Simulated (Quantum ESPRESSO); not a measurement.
## The states of the two spins in CrTe

Where do the states of the two spins of CrTe lie?

Calculated with Quantum ESPRESSO 7.5; PBEsol with U = 3.5 eV on Cr d (ortho-atomic projectors); plane waves with GBRV 1.5 PBEsol potentials, no spin-orbit coupling.

## (1) The starting structure

The structure is hexagonal, space group P6_3/mmc (No. 194). Conventional cell: a = 3.981 Å, b = 3.981 Å, c = 6.211 Å, α = 90.00°, β = 90.00°, γ = 120.00°. Nearest to Cr lie 6 Te at 2.77 Å and 2 Cr at 3.11 Å. Nearest to Te lie 6 Cr at 2.77 Å. Farther neighbours and most contacts between anions are not listed.

The cell comes from the Crystallography Open Database.

## (2) Ground-state run

This state came out lowest in a comparison of starts that is told elsewhere.

Input file pw.in:

```
&CONTROL
  calculation = 'scf'
  prefix = 'pwscf'
  outdir = './tmp'
  pseudo_dir = './pseudo'
  disk_io = 'low'
/
&SYSTEM
  ibrav = 0
  celldm(1) = 8
  nat = 4
  ntyp = 2
  ecutwfc = 40
  ecutrho = 280
  nbnd = 35
  occupations = 'smearing'
  smearing = 'fd'
  degauss = 0.00367493
  nspin = 2
  starting_magnetization(1) = 0.2143
  starting_magnetization(2) = 0
/
&ELECTRONS
  conv_thr = 8d-09
  electron_maxstep = 150
  mixing_beta = 0.3
/
ATOMIC_SPECIES
Cr     51.9961 cr_pbesol_v1.5.uspp.F.UPF
Te    127.6000 te_pbesol_v1.uspp.F.UPF
CELL_PARAMETERS alat
   0.9403749627669    0.0000000000000    0.0000000000000
  -0.4701874813834    0.8143886068470    0.0000000000000
   0.0000000000000    0.0000000000000    1.4671361200063
ATOMIC_POSITIONS crystal
Cr      0.0000000000    0.0000000000    0.0000000000
Cr      0.0000000000    0.0000000000    0.5000000000
Te      0.3333333333    0.6666666667    0.2500000000
Te      0.6666666667    0.3333333333    0.7500000000
K_POINTS automatic
6 6 6 0 0 0
HUBBARD {ortho-atomic}
U Cr-3d 3.5000
```

Started as:

```sh
$ OMP_NUM_THREADS=1 mpirun -n 4 pw.x -nk 4 -in pw.in > pw.out
```

Log:

```text
Program PWSCF v.7.5 starts

     Message from routine setup:
     using ibrav=0 with symmetry is DISCOURAGED, use correct ibrav instead

     K-points division:     npool     =       4
     Subspace diagonalization in iterative solution of the eigenvalue problem:

     bravais-lattice index     =            0
     lattice parameter (alat)  =       8.0000  a.u.
     unit-cell volume          =     575.2718 (a.u.)^3
     number of atoms/cell      =            4
     number of atomic types    =            2
     number of electrons       =        40.00
     number of Kohn-Sham states=           35
     kinetic-energy cutoff     =      40.0000  Ry
     charge density cutoff     =     280.0000  Ry
     scf convergence threshold =      8.0E-09
     mixing beta               =       0.3000
     number of iterations used =            8  plain     mixing
     Exchange-correlation= SLA  PW   PSX  PSC
                           (   1   4  10   8   0   0   0)
     Hubbard projectors: ortho-atomic
     Hubbard parameters of DFT+U (Dudarev formulation) in eV:
     U(Cr-3d) =  3.5000

     Internal variables: lda_plus_u =T, lda_plus_u_kind = 0

     Internal variables: orbital_resolved =F, hub_pot_fix =F, apply_U = F

     celldm(1)=   8.000000  celldm(2)=   0.000000  celldm(3)=   0.000000
     celldm(4)=   0.000000  celldm(5)=   0.000000  celldm(6)=   0.000000

     crystal axes: (cart. coord. in units of alat)
               a(1) = (   0.940375   0.000000   0.000000 )
               a(2) = (  -0.470187   0.814389   0.000000 )
               a(3) = (   0.000000   0.000000   1.467136 )

     reciprocal axes: (cart. coord. in units 2 pi/alat)
               b(1) = (  1.063406  0.613958 -0.000000 )
               b(2) = (  0.000000  1.227915  0.000000 )
               b(3) = (  0.000000 -0.000000  0.681600 )

     PseudoPot. # 1 for Cr read from file:
     cr_pbesol_v1.5.uspp.F.UPF
     Pseudo is Ultrasoft + core correction, Zval = 14.0

     PseudoPot. # 2 for Te read from file:
     te_pbesol_v1.uspp.F.UPF
     Pseudo is Ultrasoft + core correction, Zval =  6.0

     atomic species   valence    mass     pseudopotential
     Cr               14.00    51.99610     Cr( 1.00)
     Te                6.00   127.60000     Te( 1.00)

     Starting magnetic structure
     atomic species   magnetization
     Cr              0.214
     Te              0.000

     24 Sym. Ops., with inversion, found (12 have fractional translation)

   Cartesian axes

     site n.     atom                  positions (alat units)
         1        Cr     tau(   1) = (   0.0000000   0.0000000   0.0000000  )
         2        Cr     tau(   2) = (   0.0000000   0.0000000   0.7335681  )
         3        Te     tau(   3) = (  -0.0000000   0.5429257   0.3667840  )
         4        Te     tau(   4) = (   0.4701875   0.2714629   1.1003521  )

     number of k points=    28  Fermi-Dirac smearing, width (Ry)=  0.0037
                       cart. coord. in units 2pi/alat
        k(    1) = (   0.0000000   0.0000000   0.0000000), wk =   0.0046296
        k(    2) = (   0.0000000   0.0000000   0.1136000), wk =   0.0092593
        k(    3) = (   0.0000000   0.0000000   0.2272000), wk =   0.0092593
        k(    4) = (   0.0000000   0.0000000  -0.3408000), wk =   0.0046296
        k(    5) = (   0.0000000   0.2046525   0.0000000), wk =   0.0277778
        [... 23 further k-points ...]

     Dense  grid:    45405 G-vectors     FFT dimensions: (  45,  45,  64)

     Smooth grid:    19643 G-vectors     FFT dimensions: (  32,  32,  48)

     Check: negative core charge=   -0.000002
     Generating pointlists ...
     new r_m :   0.2703 (alat units)  2.1622 (a.u.) for type    1
     new r_m :   0.2703 (alat units)  2.1622 (a.u.) for type    2

     Initial potential from superposition of free atoms

     starting charge      37.9996, renormalised to      40.0000

     negative rho (up, down):  1.645E-03 1.061E-03

     STARTING HUBBARD OCCUPATIONS:

     =================== HUBBARD OCCUPATIONS ===================
     ------------------------ ATOM    1 ------------------------
     Tr[ns(  1)] (up, down, total) =   3.40000  0.00000  3.40000
     Atomic magnetic moment for atom   1 =   3.40000
     [... lines left out ...]
     ------------------------ ATOM    2 ------------------------
     Tr[ns(  2)] (up, down, total) =   3.40000  0.00000  3.40000
     Atomic magnetic moment for atom   2 =   3.40000
     [... lines left out ...]
     Number of occupied Hubbard levels =    6.8000

     Atomic wfc used for Hubbard projectors are orthogonalized

     Starting wfcs are   28 randomized atomic wfcs +    7 random wfcs

     Self-consistent Calculation

     iteration #  1     ecut=    40.00 Ry     beta= 0.30
     Davidson diagonalization with overlap
     ethr =  1.00E-02,  avg # of iterations =  6.2

     =================== HUBBARD OCCUPATIONS ===================
     ------------------------ ATOM    1 ------------------------
     Tr[ns(  1)] (up, down, total) =   3.59998  0.29463  3.89461
     Atomic magnetic moment for atom   1 =   3.30535
     [... lines left out ...]
     ------------------------ ATOM    2 ------------------------
     Tr[ns(  2)] (up, down, total) =   3.59998  0.29463  3.89461
     Atomic magnetic moment for atom   2 =   3.30535
     [... lines left out ...]
     Number of occupied Hubbard levels =    7.7892

     negative rho (up, down):  1.191E-03 1.762E-03

     total energy              =    -402.85647507 Ry
     estimated scf accuracy    <       1.77656449 Ry

     total magnetization       =     7.04 Bohr mag/cell
     absolute magnetization    =     7.15 Bohr mag/cell

     iteration #  2     ecut=    40.00 Ry     beta= 0.30
     Davidson diagonalization with overlap
     ethr =  4.44E-03,  avg # of iterations =  2.1

     negative rho (up, down):  5.569E-04 2.096E-03

     total energy              =    -403.33092886 Ry
     estimated scf accuracy    <       0.39873468 Ry

     total magnetization       =     7.86 Bohr mag/cell
     absolute magnetization    =     8.52 Bohr mag/cell

     [... further iterations left out ...]

     iteration # 11     ecut=    40.00 Ry     beta= 0.30
     Davidson diagonalization with overlap
     ethr =  1.27E-10,  avg # of iterations =  2.3

     negative rho (up, down):  0.000E+00 1.055E-02

     total energy              =    -403.41715648 Ry
     estimated scf accuracy    <       0.00000001 Ry

     total magnetization       =     8.00 Bohr mag/cell
     absolute magnetization    =     8.97 Bohr mag/cell

     iteration # 12     ecut=    40.00 Ry     beta= 0.30
     Davidson diagonalization with overlap
     ethr =  3.25E-11,  avg # of iterations =  2.0

     negative rho (up, down):  0.000E+00 1.055E-02

     Magnetic moment per site  (integrated on atomic sphere of radius R)
     atom   1 (R=0.270)  charge= 12.6394  magn=  3.8649
     atom   2 (R=0.270)  charge= 12.6394  magn=  3.8649
     atom   3 (R=0.270)  charge=  3.4532  magn= -0.1900
     atom   4 (R=0.270)  charge=  3.4532  magn= -0.1900

     End of self-consistent calculation

     =================== HUBBARD OCCUPATIONS ===================
     ------------------------ ATOM    1 ------------------------
     Tr[ns(  1)] (up, down, total) =   4.42546  0.24193  4.66739
     Atomic magnetic moment for atom   1 =   4.18353
     [... lines left out ...]
     ------------------------ ATOM    2 ------------------------
     Tr[ns(  2)] (up, down, total) =   4.42546  0.24193  4.66739
     Atomic magnetic moment for atom   2 =   4.18353
     [... lines left out ...]
     Number of occupied Hubbard levels =    9.3348

     [... lines left out ...]
     the Fermi energy is    10.8991 ev

!    total energy              =    -403.41715649 Ry
     estimated scf accuracy    <          5.2E-10 Ry
     smearing contrib. (-TS)   =      -0.00099098 Ry
     internal energy E=F+TS    =    -403.41616551 Ry

     The total energy is F=E-TS. E is the sum of the following terms:
     one-electron contribution =    -221.33565636 Ry
     hartree contribution      =     126.63349528 Ry
     xc contribution           =     -74.03635632 Ry
     ewald contribution        =    -234.85746225 Ry
     Hubbard energy            =       0.17981413 Ry

     total magnetization       =     8.00 Bohr mag/cell
     absolute magnetization    =     8.97 Bohr mag/cell

     convergence has been achieved in  12 iterations

=------------------------------------------------------------------------------=
   JOB DONE.
=------------------------------------------------------------------------------=
```

The job ended after 22 s (4 MPI ranks of Arm Neoverse V2, shared host; peak memory 0.58 GiB).

Spin moment in the atom's sphere by atom:

```tsv
atom	spin moment in the atom's sphere (μB)
Cr1	3.86
Cr2	3.86
Te3	-0.19
Te4	-0.19
```

Numbers from this step:

- smearing term TS: 0.01348 eV
- magnetization: 8 μB
- absolute magnetization: 8.969 μB
- final state: ferromagnetic

## (3) Projected density of states

Input file projwfc.in:

```
&PROJWFC
  prefix = 'pwscf'
  outdir = './tmp'
  filpdos = 'pdos'
  ngauss = 0
  degauss = 0.01
  DeltaE = 0.05
  Emin = 1.9
  Emax = 15.9
/
```

Started as:

```sh
$ OMP_NUM_THREADS=1 mpirun -n 4 projwfc.x -nk 4 -in projwfc.in > projwfc.out
```

Log:

```text
[banner, memory and clock lines left out]
Program PROJWFC v.7.5 starts

     [... lines left out ...]
     IMPORTANT: XC functional enforced from input :
     Exchange-correlation= PBESOL
                           (   1   4  10   8   0   0   0)
     Any further DFT definition will be discarded
     Please, verify this is what you really want

     G-vector sticks info

     Check: negative core charge=   -0.000002

     negative rho (up, down):  0.000E+00 1.055E-02

     Gaussian broadening (read from input): ngauss,degauss=   0    0.010000

     Calling projwave ....

  Problem Sizes
  natomwfc =           28
  nbnd     =           35
  nkstot   =           56
  npwx     =         2480
  nkb      =           62

     Atomic states used for projection
     (read from pseudopotential files):

     state #   1: atom   1 (Cr ), wfc  1 (l=0 m= 1)
     state #   2: atom   1 (Cr ), wfc  2 (l=1 m= 1)
     state #   3: atom   1 (Cr ), wfc  2 (l=1 m= 2)
     state #   4: atom   1 (Cr ), wfc  2 (l=1 m= 3)
     state #   5: atom   1 (Cr ), wfc  3 (l=0 m= 1)
     state #   6: atom   1 (Cr ), wfc  4 (l=2 m= 1)
     state #   7: atom   1 (Cr ), wfc  4 (l=2 m= 2)
     state #   8: atom   1 (Cr ), wfc  4 (l=2 m= 3)
     state #   9: atom   1 (Cr ), wfc  4 (l=2 m= 4)
     state #  10: atom   1 (Cr ), wfc  4 (l=2 m= 5)
     state #  11: atom   2 (Cr ), wfc  1 (l=0 m= 1)
     state #  12: atom   2 (Cr ), wfc  2 (l=1 m= 1)
     state #  13: atom   2 (Cr ), wfc  2 (l=1 m= 2)
     state #  14: atom   2 (Cr ), wfc  2 (l=1 m= 3)
     state #  15: atom   2 (Cr ), wfc  3 (l=0 m= 1)
     state #  16: atom   2 (Cr ), wfc  4 (l=2 m= 1)
     state #  17: atom   2 (Cr ), wfc  4 (l=2 m= 2)
     state #  18: atom   2 (Cr ), wfc  4 (l=2 m= 3)
     state #  19: atom   2 (Cr ), wfc  4 (l=2 m= 4)
     state #  20: atom   2 (Cr ), wfc  4 (l=2 m= 5)
     state #  21: atom   3 (Te ), wfc  1 (l=0 m= 1)
     state #  22: atom   3 (Te ), wfc  2 (l=1 m= 1)
     state #  23: atom   3 (Te ), wfc  2 (l=1 m= 2)
     state #  24: atom   3 (Te ), wfc  2 (l=1 m= 3)
     state #  25: atom   4 (Te ), wfc  1 (l=0 m= 1)
     state #  26: atom   4 (Te ), wfc  2 (l=1 m= 1)
     state #  27: atom   4 (Te ), wfc  2 (l=1 m= 2)
     state #  28: atom   4 (Te ), wfc  2 (l=1 m= 3)

 [... projections of the bands left out ...]

Lowdin Charges:

     Atom #   1: total charge =  13.1949, s =  2.5314, p =  5.9961, d =  4.6674,
                 spin up      =   8.7307, s =  1.3068,
                 spin up      =   8.7307, p =  2.9984, pz=  0.9995, px=  0.9995, py=  0.9995,
                 spin up      =   8.7307, d =  4.4255, dz2=  0.9482, dxz=  0.8399, dyz=  0.8399, dx2-y2=  0.8987, dxy=  0.8987,
                 spin down    =   4.4642, s =  1.2246,
                 spin down    =   4.4642, p =  2.9977, pz=  0.9993, px=  0.9992, py=  0.9992,
                 spin down    =   4.4642, d =  0.2419, dz2=  0.0246, dxz=  0.0660, dyz=  0.0660, dx2-y2=  0.0427, dxy=  0.0427,
                 polarization =   4.2665, s =  0.0822, p =  0.0007, d =  4.1835,
     Atom #   2: total charge =  13.1949, s =  2.5314, p =  5.9961, d =  4.6674,
                 spin up      =   8.7307, s =  1.3068,
                 spin up      =   8.7307, p =  2.9984, pz=  0.9995, px=  0.9995, py=  0.9995,
                 spin up      =   8.7307, d =  4.4255, dz2=  0.9482, dxz=  0.8399, dyz=  0.8399, dx2-y2=  0.8987, dxy=  0.8987,
                 spin down    =   4.4642, s =  1.2246,
                 spin down    =   4.4642, p =  2.9977, pz=  0.9993, px=  0.9992, py=  0.9992,
                 spin down    =   4.4642, d =  0.2419, dz2=  0.0246, dxz=  0.0660, dyz=  0.0660, dx2-y2=  0.0427, dxy=  0.0427,
                 polarization =   4.2665, s =  0.0822, p =  0.0007, d =  4.1835,
     Atom #   3: total charge =   6.5921, s =  1.8698, p =  4.7223, d =  0.0000,
                 spin up      =   3.1021, s =  0.9420,
                 spin up      =   3.1021, p =  2.1601, pz=  0.7199, px=  0.7201, py=  0.7201,
                 spin up      =   3.1021, d =  0.0000, dz2=  0.0000, dxz=  0.0000, dyz=  0.0000, dx2-y2=  0.0000, dxy=  0.0000,
                 spin down    =   3.4900, s =  0.9277,
                 spin down    =   3.4900, p =  2.5622, pz=  0.8632, px=  0.8495, py=  0.8495,
                 spin down    =   3.4900, d =  0.0000, dz2=  0.0000, dxz=  0.0000, dyz=  0.0000, dx2-y2=  0.0000, dxy=  0.0000,
                 polarization =  -0.3878, s =  0.0143, p = -0.4021, d =  0.0000,
     Atom #   4: total charge =   6.5921, s =  1.8698, p =  4.7223, d =  0.0000,
                 spin up      =   3.1021, s =  0.9420,
                 spin up      =   3.1021, p =  2.1601, pz=  0.7199, px=  0.7201, py=  0.7201,
                 spin up      =   3.1021, d =  0.0000, dz2=  0.0000, dxz=  0.0000, dyz=  0.0000, dx2-y2=  0.0000, dxy=  0.0000,
                 spin down    =   3.4900, s =  0.9277,
                 spin down    =   3.4900, p =  2.5622, pz=  0.8632, px=  0.8495, py=  0.8495,
                 spin down    =   3.4900, d =  0.0000, dz2=  0.0000, dxz=  0.0000, dyz=  0.0000, dx2-y2=  0.0000, dxy=  0.0000,
                 polarization =  -0.3878, s =  0.0143, p = -0.4021, d =  0.0000,
     Spilling Parameter:   0.0107
```

Wall time 1.3 s (4 MPI ranks); peak memory 0.08 GiB; 5.1 s of CPU time.

The density of states has structure finer than the step of the table below, so its rows give means over 0.5 eV, whole bins alone (the curve runs from -9.00 to 5.05 eV). Peaks (eV: height): up -4.05: 5.72, -2.55: 5.78, -1.65: 2.44, 4.70: 1.86; down -2.45: 2.52, 3.25: 4.6, 3.95: 4.36, 4.75: 4.65; Cr1 d up -4.05: 1.54, -2.55: 2.67, -1.65: 0.929; Cr1 d down 3.25: 1.59, 4.25: 1.66, 4.75: 1.77; Te3 p up -5.90: 0.539, -4.05: 1.21, 0.55: 0.398.

Gaussian broadening of 0.136 eV on the SCF mesh. Table of density of states by energy, zero at the Fermi level; means over each step; values in states/eV/cell:

```tsv
energy (eV)	up	down	Cr1 d up	Cr1 d down	Te3 p up	Te3 p down
-7.5	0	0	0	0	0	0
-7.0	0.0887	0	0.00598	0	0.0282	0
-6.5	0.880	0.00581	0.0569	6.9e-5	0.279	0.00225
-6.0	1.32	0.370	0.0980	0.00465	0.455	0.145
-5.5	1.12	1.43	0.120	0.0183	0.362	0.568
-5.0	1.14	1.19	0.180	0.0205	0.331	0.490
-4.5	2.66	0.618	0.594	0.0132	0.659	0.253
-4.0	4.09	1.25	1.11	0.0214	0.852	0.541
-3.5	1.81	1.14	0.665	0.0304	0.203	0.499
-3.0	2.82	1.74	1.27	0.0738	0.0774	0.757
-2.5	4.98	2.24	2.27	0.138	0.129	0.938
-2.0	2.07	1.36	0.831	0.0990	0.154	0.563
-1.5	1.94	0.417	0.716	0.0240	0.198	0.179
-1.0	1.15	0.219	0.342	0.00969	0.178	0.0968
-0.5	1.24	0.0118	0.370	5.8e-5	0.180	0.00575
0.0	1.43	0.00480	0.334	8.9e-5	0.291	0.00223
0.5	1.51	0.0922	0.313	0.0220	0.341	0.00189
1.0	1.02	0.252	0.194	0.0640	0.269	0.00376
1.5	0.634	0.552	0.111	0.166	0.174	0.0105
2.0	0.258	1.25	0.0309	0.367	0.0503	0.0172
2.5	0.391	1.96	0.00859	0.545	0.0279	0.0246
3.0	0.682	2.51	0.0210	0.831	0.0612	0.0387
3.5	0.881	3.28	0.0198	1.19	0.0667	0.0299
4.0	0.626	4.19	0.0146	1.56	0.0411	0.0588
4.5	1.47	3.85	0.0290	1.54	0.113	0.0863
```

## (4) Summary of results

```
state                      : ferromagnetic
largest moment in a sphere : 3.86 μB
```

In words: Distinct peaks of the density of states (up) stand at -4.05, -2.55, -1.65, -0.70 and 4.70 eV; the one at -2.55 eV is strongest. These are Kohn–Sham states without spin–orbit coupling, on the mesh of the self-consistent run. Degenerate orbitals of a corrected shell are partly filled. Whether a state of lower symmetry lies under this one was not tested; under a U it often does.

[Logs and program files are shortened in this print: banners, set-up blocks, solver, clock and traceback lines can be left out without a mark of their own.]

[Logs are printed without paths, hosts, clocks, repeated set-up lines and the standing remarks that a program may print on its own settings, such as how far it seeks lower states.]

[Hosts, paths, dates, database ids (printed as entryN), source tags and the programs' standing remarks are cut or masked in the printed files.]

[Where a cell is said to come from a database of computed structures, the database is the Materials Project.]
